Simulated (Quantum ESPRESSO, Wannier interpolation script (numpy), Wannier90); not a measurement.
# Al2Au: Hall response under strain, part 2 of 2

Aim: follow the Hall conductivities of Al2Au as the cell is strained.

Quantum ESPRESSO and Wannier90; PBE, plane waves, spinors with spin–orbit coupling; Wannier interpolation.

So far. Step 2 (SCF on spinors, Quantum ESPRESSO): The run, held to time reversal, converged; its Fermi energy lies at 11.31 eV on this program's zero. Step 7 (The state with spin–orbit coupling, Quantum ESPRESSO): The run, held to time reversal, converged; its Fermi energy lies at 12.28 eV on this program's zero.

**8. Wannier90**

Level of this step: PBE plane-wave DFT on spinors with spin-orbit coupling, PseudoDojo norm-conserving fully relativistic potentials; Wannier functions (Wannier90).

Wannier90 is run for this member, with no localisation steps.

w.win

```
num_wann = 34
num_bands = 70
exclude_bands = 1-8
dis_win_max = 40.93
dis_froz_max = 15.28
dis_num_iter = 100
dis_conv_tol = 1e-7
dis_mix_ratio = 0.8
num_iter = 0
conv_tol = 1e-6
conv_window = 4
num_print_cycles = 50
guiding_centres = true
spinors = true
spn_formatted = true
write_u_matrices = true
begin projections
f=0.250000,0.250000,0.250000:s;p
f=0.750000,0.750000,0.750000:s;p
f=0.000000,0.000000,0.000000:s;p;d
end projections
begin unit_cell_cart
ang
 0.00000000 2.93875833 2.93875833
 2.93875833 0.00000000 2.93875833
 2.93875833 2.93875833 0.00000000
end unit_cell_cart
begin atoms_frac
Al 0.25000000 0.25000000 0.25000000
Al 0.75000000 0.75000000 0.75000000
Au 0.00000000 0.00000000 0.00000000
end atoms_frac
mp_grid = 4 4 4
begin kpoints
 0.0000000000 0.0000000000 0.0000000000
 0.0000000000 0.0000000000 0.2500000000
 0.0000000000 0.0000000000 0.5000000000
 ... (the rest of the uniform mesh)
end kpoints
```

Launch:

```sh
> OMP_NUM_THREADS=1 mpirun -n 4 wannier90.x w > wannier90.out
```

Output:

```text
[excerpt: banners, tables of k-points and intermediate centres left out]
                                    SYSTEM
                                    ------
                              Lattice Vectors (Ang)
                    a_1     0.000000   2.938758   2.938758
                    a_2     2.938758   0.000000   2.938758
                    a_3     2.938758   2.938758   0.000000
                   Unit Cell Volume:      50.76000  (Ang^3)
                        Reciprocal-Space Vectors (Ang^-1)
                    b_1    -1.069020   1.069020   1.069020
[...]
 All done: wannier90 exiting
```

Wannier90's subspace iteration was stopped at its cap, which is common practice; the check of the interpolation is the first test of the model.

Read from the output:

```yaml
gauge_invariant_spread: 31.63 Å²
diagonal_spread: 0.02713 Å²
off_diagonal_spread: 32.81 Å²
total_spread: 64.47 Å²
```

Interpolated by postw90 (geninterp) along a path through the zone, the model misses the run's bands near the Fermi energy by 79 meV r.m.s. (250 meV at most).

**9. Interpolation on dense meshes**

The same sums are made on Wannier90's model.

berry.in

```
seed = w
model = wannier90
reduce_mesh = true
fermi_energy = 12.28408
temperature = 300
threads = 4
electrons = 17
meshes = 24 24 24  48 48 48  76 76 76
outer_window = 1.02 40.93
frozen_window = 1.02 15.28
l_leaves_out = 6  # p shells of the metals
broadening = 0.1
```

Launch:

```sh
> python berry.py berry.in
```

Output:

```text
Wannier interpolation of Berry-phase quantities

 bands 70, functions 34, k-points 64 (4 4 4), neighbours 8
 states in the outer window: 64 to 68; frozen: 16 to 22
 subspace: Omega_I = 31.6271 A^2 [...]; least singular value of the projections 1.85e-01; [...]; share on the trial orbitals 0.8608
 total spread 64.4682 A^2
   n      centre (A)                     spread (A^2)
   1    1.4694    1.4694    1.4694     1.8137
   2    1.4694    1.4694    1.4694     1.8137
   3    1.4694    1.4694    1.4694     2.0060
   4    1.4694    1.4694    1.4694     2.0060
   5    1.4694    1.4694    1.4694     2.0060
   6    1.4694    1.4694    1.4694     2.0060
[...]
sums are averaged over 96 operations of the point group (48 with time reversal)
 Fermi level of the model for 17 electrons at 300 K: 12.1677 eV (-116 meV from the typed one)
 model ready after 4 s

 anomalous Hall conductivity at the Fermi level (S/cm)
   mesh            T = 0: yz          zx          xy    |  T: yz          zx          xy       seconds   points summed
   24   24   24          0.0         0.0         0.0  |         0.0         0.0         0.0      10.1     13824
   48   48   48          0.0         0.0         0.0  |         0.0         0.0         0.0       3.8      4608
   76   76   76          0.0         0.0         0.0  |         0.0         0.0         0.0      11.1     14080
 mesh 24 24 24: spin Hall z:xy x:yz y:zx     509.0     509.0     509.0; orbital      -6.8      -6.8      -6.8; Nernst   0.000   0.000   0.000
 mesh 48 48 48: spin Hall z:xy x:yz y:zx     512.0     512.0     512.0; orbital      -7.2      -7.2      -7.2; Nernst   0.000   0.000   0.000
 mesh 76 76 76: spin Hall z:xy x:yz y:zx     510.6     510.6     510.6; orbital      -7.7      -7.7      -7.7; Nernst   0.000   0.000   0.000
 largest part removed by the averaging on the shifted mesh 24 24 24 (noise of model and mesh): ahc 0, shc 4, ohc 10

 at the Fermi level, T = 300 K: states below 17.001, density of states 0.825 /eV a cell
[...]
plasma energies xx yy zz (eV):    7.206    7.206    7.206
[...]
spin Hall conductivity ((hbar/e) S/cm); rows current, columns field
   x         0.0        0.0        0.0
             0.0        0.0      510.6
             0.0     -510.6        0.0
   y         0.0        0.0     -510.6
             0.0        0.0        0.0
           510.6        0.0        0.0
   z         0.0      510.6        0.0
          -510.6        0.0        0.0
             0.0        0.0        0.0
 orbital (atom-centred) Hall conductivity ((hbar/e) S/cm); rows current, columns field
   x         0.0        0.0        0.0
             0.0        0.0       -7.7
             0.0        7.7        0.0
   y         0.0        0.0        7.7
             0.0        0.0        0.0
            -7.7        0.0        0.0
   z         0.0       -7.7        0.0
             7.7        0.0        0.0
             0.0        0.0        0.0
[...]
done after 29 s
```

Run time: 29 s. Hardware: 4 threads; peak memory 0.38 GiB.

The model misses the run's bands near the Fermi energy by more than 50 meV r.m.s. or 400 meV, so its sums are not taken as properties.

This step gave:

* least singular value of the projections: 0.1852
* miss along the path near the Fermi energy, r.m.s.: 0.0794 eV
* miss along the path near the Fermi energy, largest: 0.2496 eV

**10. What came out**

- comparison: none obtained

Fewer than two runs gave values that stand (unstrained: the model missed its limits, volume strain -0.060: the model missed its limits, volume strain -0.020: the model missed its limits, volume strain +0.040: the model missed its limits and volume strain +0.080: the model missed its limits), so the series gives no comparison.

[Logs and program files are shortened in this print: banners, set-up blocks, solver, clock and traceback lines can be left out without a mark of their own.]

[Logs are printed without paths, hosts, clocks, repeated set-up lines and the standing remarks that a program may print on its own settings, such as how far it seeks lower states.]

[Hosts, paths, dates, database ids (printed as entryN), source tags and the programs' standing remarks are cut or masked in the printed files.]

[Where a cell is said to come from a database of computed structures, the database is the Materials Project.]

[Lattice constants of own cells that a recipe calls measured were typed without a cited source.]

[This study's Quantum ESPRESSO runs used version 7.5.]
